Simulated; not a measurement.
# CaF2 (Fluorite): convergence and level of theory in optics

How far do the settings move the optical read-outs of CaF2 (Fluorite)?

Main program and level: unnamed code; DFT, PBE, plane-wave PAW, default files, scalar-relativistic, independent-particle optical response without local fields.

## (1) The structure

Symmetry: Fm-3m, No. 225, cubic system. The conventional cell has a = 5.462 Å, b = 5.462 Å, c = 5.462 Å, α = 90.00°, β = 90.00°, γ = 90.00°. Ca has 8 F at 2.37 Å nearest. Nearest to F lie 4 Ca at 2.37 Å. Farther neighbours and most contacts between anions are not listed.

## (2) Spectrum

With the density converged, the vertical transitions are summed over the zone.

Input file input.yaml:

```yaml
crystal:
  lattice:
    - [0.0, 2.731, 2.731]
    - [2.731, 0.0, 2.731]
    - [2.731, 2.731, 0.0]
  atoms:
    - { symbol: Ca, position: [0.0, 0.0, 0.0] }
    - { symbol: F, position: [0.75, 0.75, 0.75] }
    - { symbol: F, position: [0.25, 0.25, 0.25] }
kpoints:
  mp_grid: { grid: [7, 7, 7] }
scf:
  occupations: { method: fixed }
hamiltonian:
  xc: pbe
  pseudopotentials: { kind: paw }
output:
  optics:
    e_range: [0, 22]
    de: 0.05
    sigma: 0.15
    nscf_kmesh: { grid: [10, 10, 10] }
    bands: { spectra_wanted_up_to: 22 }
```

On the command line:

```sh
> dft run input.yaml --threads 4 --pin off --max-ram 8192MiB --backend cpu --events-out ev --progress --plain --runs-dir out
```

Numbers of over 12 decimals in the logs are rounded to 6 here.

Output:

```text
[...]
Crystal: 3 atoms, lattice volume = 40.738 Å³
Basis set: ecut = 420 eV, 821 PW (Γ)
Bands: 16, of which v1, the nominal top of the filled ones, is band 12 counted from 1 (11 counted from 0)
[...]
Space group: Fm-3m (ITA 225), of the structure as read, at distance tolerance 3.4e-5 Å
k-points: 20 of 343
[...]
preconditioner: auto → none  [insulator: Δε(μ)=7.337 eV  Ē_g=18.425 eV  n_scr=14 (ndim 8)  ℏωp=27.3 eV  f_vac=0.118  ε∞_Penn≈3.2]
[...]
SCF 1 converged in 10 iterations: F = -3439.803506 eV  dr2 = 1.35e-14
[...]
SCF converged after 10 iterations
Free energy (F): -3439.803506 eV
[...]
Fermi energy:    3.296093 eV
[...]
(head of the table of spectra)
# eps_inf(xx yy zz) = 2.370571 2.370571 2.370571
# eps_inf_bands = all
# eps_inf_summed_bands(xx yy zz) = 2.298089 2.298089 2.298089
# eps_inf_completed(xx yy zz) = 2.370571 2.370571 2.370571
# k_sum = mesh_cells
# eps2_relative_error = 0.0016
# eps_inf_relative_error = 0.0040
# f_sum_n_eff(xx yy zz) = 12.837782 12.837782 12.837782 of n_electrons = 24.000000
# f_sum_n_eff_momentum_only(xx yy zz) = 11.187770 11.187770 11.187770
# n_bands = 34
# n_bands_set_by = photon_energy
# valid_up_to_ev = 34.367369
# evaluated_top_ev = 74.400000
# all_electron_strengths = true
# band_completion = completed
# lanczos_steps = 7
# wanted_up_to_ev = 22.000000
# change_inside_cells = 0.0007 (estimated)
```

Run time: 6.8 s. Hardware: 4 threads of AMD EPYC 7R43, shared host; peak memory 0.67 GiB; 24 s of CPU time.

Numbers from this step:

```
electronic dielectric constant ε∞, mean over x, y and z (by symmetry where fewer were run) : 2.371
absorption onset, first axis (α over 10⁴ cm⁻¹, or the direct gap if that lies higher)      : 7.556 eV
main peak of Im epsilon, first axis                                                        : 10.73 eV
centre of weight of the strongest loss peak in the window                                  : 13.15 eV
least direct gap on the mesh                                                               : 7.556 eV
bands summed                                                                               : 34
spectra valid up to                                                                        : 34.37 eV
program's estimate of the k-sum error in Im epsilon                                        : 0.16 %
electrons in the f-sum                                                                     : 12.84
```

The Im ε, any direction by photon energy; read off at these points:

```tsv
photon energy (eV)	Im ε, any direction
7.0	0
8.0	0.368
9.0	0.642
10.0	4.60
10.8	5.06
11.0	3.42
12.0	2.20
13.0	0.670
14.0	0.225
15.0	0.475
16.0	0.633
17.0	0.645
18.0	0.615
19.0	0.671
20.0	0.568
21.0	0.749
22.0	1.46
```

The Im ε, any direction has its highest peak at 10.8 eV. 

## (3) Sum at the mesh points, 10×10×10

Without k·p interpolation the sum runs over the mesh points alone, as most programs do it; it is cheaper and noisier.

input.yaml, as its differences from that of step 2:

```diff
@@ -22,2 +22,3 @@
     nscf_kmesh: { grid: [10, 10, 10] }
+    kdotp_interpolation: "off"
     bands: { spectra_wanted_up_to: 22 }
```

Output:

```text
[...]
Crystal: 3 atoms, lattice volume = 40.738 Å³
Basis set: ecut = 420 eV, 821 PW (Γ)
Bands: 16, of which v1, the nominal top of the filled ones, is band 12 counted from 1 (11 counted from 0)
[...]
k-points: 20 of 343
[...]
SCF 1 converged in 10 iterations: F = -3439.803506 eV  dr2 = 1.35e-14
[...]
SCF converged after 10 iterations
Free energy (F): -3439.803506 eV
[...]
Fermi energy:    3.296093 eV
[...]
(head of the table of spectra)
# eps_inf(xx yy zz) = 2.370527 2.370527 2.370527
# eps_inf_bands = all
# eps_inf_summed_bands(xx yy zz) = 2.298045 2.298045 2.298045
# eps_inf_completed(xx yy zz) = 2.370527 2.370527 2.370527
# k_sum = mesh_points (output.optics.kdotp_interpolation: off)
# eps_inf_relative_error = 0.0020
# f_sum_n_eff(xx yy zz) = 12.836224 12.836224 12.836224 of n_electrons = 24.000000
# f_sum_n_eff_momentum_only(xx yy zz) = 11.187699 11.187699 11.187699
# n_bands = 34
# n_bands_set_by = photon_energy
# valid_up_to_ev = 34.555415
# evaluated_top_ev = 74.050000
# all_electron_strengths = true
# band_completion = completed
# lanczos_steps = 7
# wanted_up_to_ev = 22.000000
```

Wall time 4.4 s (4 threads); peak memory 0.39 GiB.

This step gave:

| Item | Value |
| --- | --- |
| centre of weight of the strongest loss peak in the window | 13.20 eV |
| spectra valid up to | 34.56 eV |

The sum runs over mesh points 0.20 Å⁻¹ apart with no interpolation, so peaks are partly noise of the mesh and static values carry its error.

The runs together. The Im ε by photon energy; read off at these points:

```tsv
photon energy (eV)	base run	sum at the mesh points, 10×10×10
7.00	0	0
7.50	0.0408	0.0457
8.00	0.368	0.343
8.50	0.528	0.776
9.00	0.642	0.624
9.50	1.77	1.59
10.00	4.60	4.46
10.50	4.91	5.15
10.75	5.23	5.12
11.00	3.42	3.47
11.50	2.81	2.74
12.00	2.20	2.15
12.50	1.69	1.54
13.00	0.670	0.624
13.50	0.313	0.234
14.00	0.225	0.272
14.50	0.306	0.240
15.00	0.475	0.481
15.50	0.595	0.445
16.00	0.633	0.621
16.50	0.621	0.590
17.00	0.645	0.629
17.50	0.641	0.631
18.00	0.615	0.591
18.50	0.486	0.568
19.00	0.671	0.726
19.50	0.603	0.542
20.00	0.568	0.359
20.50	0.609	0.718
21.00	0.749	0.699
21.50	0.550	0.529
22.00	1.46	1.33
```

ε∞ stays at 2.37, the least direct gap stays at 7.56 eV and the centre of weight of the strongest loss peak stays at 13.2 eV, in 65 % of the base run's time.

## (4) Norm-conserving files

The geometry of step 2 again, with the potentials and the cutoff changed.

Another family of potentials for the same physics.

This step: DFT, PBE, plane waves, norm-conserving files, scalar-relativistic, independent-particle optical response without local fields.

input.yaml, as its differences from that of step 3:

```diff
@@ -15,3 +15,3 @@
   xc: pbe
-  pseudopotentials: { kind: paw }
+  pseudopotentials: { kind: nc }
 output:
@@ -22,3 +22,2 @@
     nscf_kmesh: { grid: [10, 10, 10] }
-    kdotp_interpolation: "off"
     bands: { spectra_wanted_up_to: 22 }
```

The cutoff isn't typed and follows the default for these files.

Output:

```text
[...]
Crystal: 3 atoms, lattice volume = 40.738 Å³
Basis set: ecut = 1320 eV, 4477 PW (Γ)
Bands: 16, of which v1, the nominal top of the filled ones, is band 12 counted from 1 (11 counted from 0)
[...]
k-points: 20 of 343
[...]
SCF 1 converged in 9 iterations: F = -2426.828303 eV  dr2 = 8.07e-10
[...]
SCF converged after 9 iterations
Free energy (F): -2426.828303 eV
[...]
Fermi energy:    3.363371 eV
[...]
(head of the table of spectra)
# eps_inf(xx yy zz) = 2.374599 2.374599 2.374599
# eps_inf_bands = all
# eps_inf_summed_bands(xx yy zz) = 2.304898 2.304898 2.304898
# eps_inf_completed(xx yy zz) = 2.374599 2.374599 2.374599
# k_sum = mesh_cells
# eps2_relative_error = 0.0017
# eps_inf_relative_error = 0.0042
# f_sum_n_eff(xx yy zz) = 12.987114 12.987114 12.987114 of n_electrons = 24.000000
# f_sum_n_eff_momentum_only(xx yy zz) = 18.547616 18.547616 18.547616
# n_bands = 34
# n_bands_set_by = photon_energy
# valid_up_to_ev = 34.364713
# evaluated_top_ev = 74.450000
# band_completion = completed
# lanczos_steps = 12
# wanted_up_to_ev = 22.000000
# change_inside_cells = 0.0007 (estimated)
```

Run time: 16 s. Hardware: 4 threads; peak memory 0.94 GiB.

This step gave:

* electronic dielectric constant ε∞, mean over x, y and z (by symmetry where fewer were run): 2.375
* absorption onset, first axis (α over 10⁴ cm⁻¹, or the direct gap if that lies higher): 7.543 eV
* main peak of Im epsilon, first axis: 10.72 eV
* centre of weight of the strongest loss peak in the window: 13.13 eV
* least direct gap on the mesh: 7.543 eV
* spectra valid up to: 34.36 eV
* program's estimate of the k-sum error in Im epsilon: 0.17 %
* electrons in the f-sum: 12.99

The runs together. Table of Im ε by photon energy; read off at these points:

```tsv
photon energy (eV)	base run	norm-conserving files
7.0	0	0
8.0	0.368	0.372
9.0	0.642	0.636
10.0	4.60	4.64
10.7	5.21	5.22
10.8	5.06	4.98
11.0	3.42	3.34
12.0	2.20	2.23
13.0	0.670	0.662
14.0	0.225	0.221
15.0	0.475	0.476
16.0	0.633	0.631
17.0	0.645	0.648
18.0	0.615	0.613
19.0	0.671	0.679
20.0	0.568	0.569
21.0	0.749	0.750
22.0	1.46	1.53
```

ε∞ stays at 2.37, the least direct gap hardly moves (7.556 to 7.543 eV), the onset hardly moves (7.556 to 7.543 eV) and the main peak stays at 10.7 eV, at 2.4 times the base run's time.

## (5) All-electron LAPW

The same functional with all electrons and no frozen core.

This step: DFT, PBE, all-electron LAPW, scalar-relativistic, independent-particle optical response without local fields.

input.yaml, as its differences from that of step 4:

```diff
@@ -15,3 +15,3 @@
   xc: pbe
-  pseudopotentials: { kind: nc }
+  pseudopotentials: { kind: all_electron, lapw: {} }
 output:
```

Output:

```text
[...]
Crystal: 3 atoms, lattice volume = 40.738 Å³
Basis set: ecut = 301.289715 eV, 531 PW (Γ), exchange–correlation at level 2
Bands: 20, of which v1, the nominal top of the filled ones, is band 16 counted from 1 (15 counted from 0)
[...]
k-points: 20 of 343
[...]
SCF 1 converged in 10 iterations: F = -23958.257404 eV  dr2 = 3.91e-14
[...]
SCF converged after 10 iterations
Free energy (F): -23958.257404 eV
[...]
Fermi energy:    3.608011 eV
[...]
(head of the table of spectra)
# eps_inf(xx yy zz) = 2.319811 2.319811 2.319811
# eps_inf_bands = summed_not_served
# eps_inf_summed_bands(xx yy zz) = 2.319811 2.319811 2.319811
# eps_inf_relative_error = 0.0016
# f_sum_n_eff(xx yy zz) = 15.377890 15.377890 15.377890 of n_electrons = 32.000000
# n_bands = 44
# n_bands_set_by = photon_energy
# valid_up_to_ev = 39.813153
# evaluated_top_ev = 447.150000
```

It took 9.2 s on 4 threads; peak memory 0.4 GiB.

Numbers from this step:

| Property | Result |
| --- | --- |
| electronic dielectric constant ε∞, mean over x, y and z (by symmetry where fewer were run) | 2.320 |
| centre of weight of the strongest loss peak in the window | 13.24 eV |
| least direct gap on the mesh | 7.548 eV |
| bands summed | 44 |
| spectra valid up to | 39.81 eV |
| electrons in the f-sum | 15.38 |

The sum runs over mesh points 0.20 Å⁻¹ apart with no interpolation, so peaks are partly noise of the mesh and static values carry its error.

The runs together. Table of Im ε by photon energy; read off at these points:

```tsv
photon energy (eV)	base run	all-electron LAPW
7.0	0	0
8.0	0.368	0.328
9.0	0.642	0.633
10.0	4.60	4.46
10.2	5.18	5.14
10.8	5.06	4.98
11.0	3.42	3.45
12.0	2.20	2.16
13.0	0.670	0.622
14.0	0.225	0.270
15.0	0.475	0.477
16.0	0.633	0.621
17.0	0.645	0.625
18.0	0.615	0.584
19.0	0.671	0.729
20.0	0.568	0.360
21.0	0.749	0.703
22.0	1.46	1.38
```

ε∞ goes from 2.37 to 2.32, the least direct gap hardly moves (7.556 to 7.548 eV) and the centre of weight of the strongest loss peak stays at 13.2 eV, at 1.4 times the base run's time. This run lacks the estimate for the higher bands; the summed bands alone gave 2.30 in the other. Part of this change is the error of a sum at mesh points without interpolation, not the method.

## (6) Runs side by side

Times are for 4 threads of AMD EPYC 7R43, shared host. The series side by side:

```tsv
no.	run	electronic dielectric constant ε∞, mean over x, y and z (by symmetry where fewer were run)	centre of weight of the strongest loss peak in the window (eV)	least direct gap on the mesh (eV)	time	memory (GiB)
1	spectrum	2.371	13.15	7.556	6.8 s	0.67
2	sum at the mesh points, 10×10×10 (k not converged)	2.371	13.20	7.556	4.4 s	0.39
3	norm-conserving files	2.375	13.13	7.543	16 s	0.94
4	all-electron LAPW (k not converged)	2.320	13.24	7.548	9.2 s	0.40
```

## (7) What came out

| Property | Result |
| --- | --- |
| electronic dielectric constant ε∞, mean over x, y and z (by symmetry where fewer were run) (independent particles) | 2.37 |
| absorption onset, first axis (α over 10⁴ cm⁻¹, or the direct gap if that lies higher) | 7.56 eV |
| main peak of Im epsilon, first axis | 10.7 eV |
| centre of weight of the strongest loss peak in the window, first axis | 13.2 eV |

In words: ε∞ changes by under 1 % in “all-electron LAPW, against the summed bands alone”, “norm-conserving files” and “sum at the mesh points, 10×10×10”. Lines 0.15 eV wide carry a tail of absorption under the direct gap, past the threshold already at 7.51 eV. Across the runs of step 6 the electronic dielectric constant ε∞, mean over x, y and z (by symmetry where fewer were run) runs from 2.32 (all-electron LAPW (k not converged)) to 2.37 (norm-conserving files), while the wall time spans a factor of 3.6. Excitons and phonon-assisted transitions are missing, and so are local fields; PBE gaps are as a rule too small, which pulls the onset down and ε∞ up. In the base run ε includes the program's bounded estimate of what the bands above those summed add.

[Logs are printed without paths, hosts, clocks, repeated set-up lines and the standing remarks that a program may print on its own settings, such as how far it seeks lower states.]

[Hosts, paths, dates, database ids (printed as entryN), source tags and the programs' standing remarks are cut or masked in the printed files.]
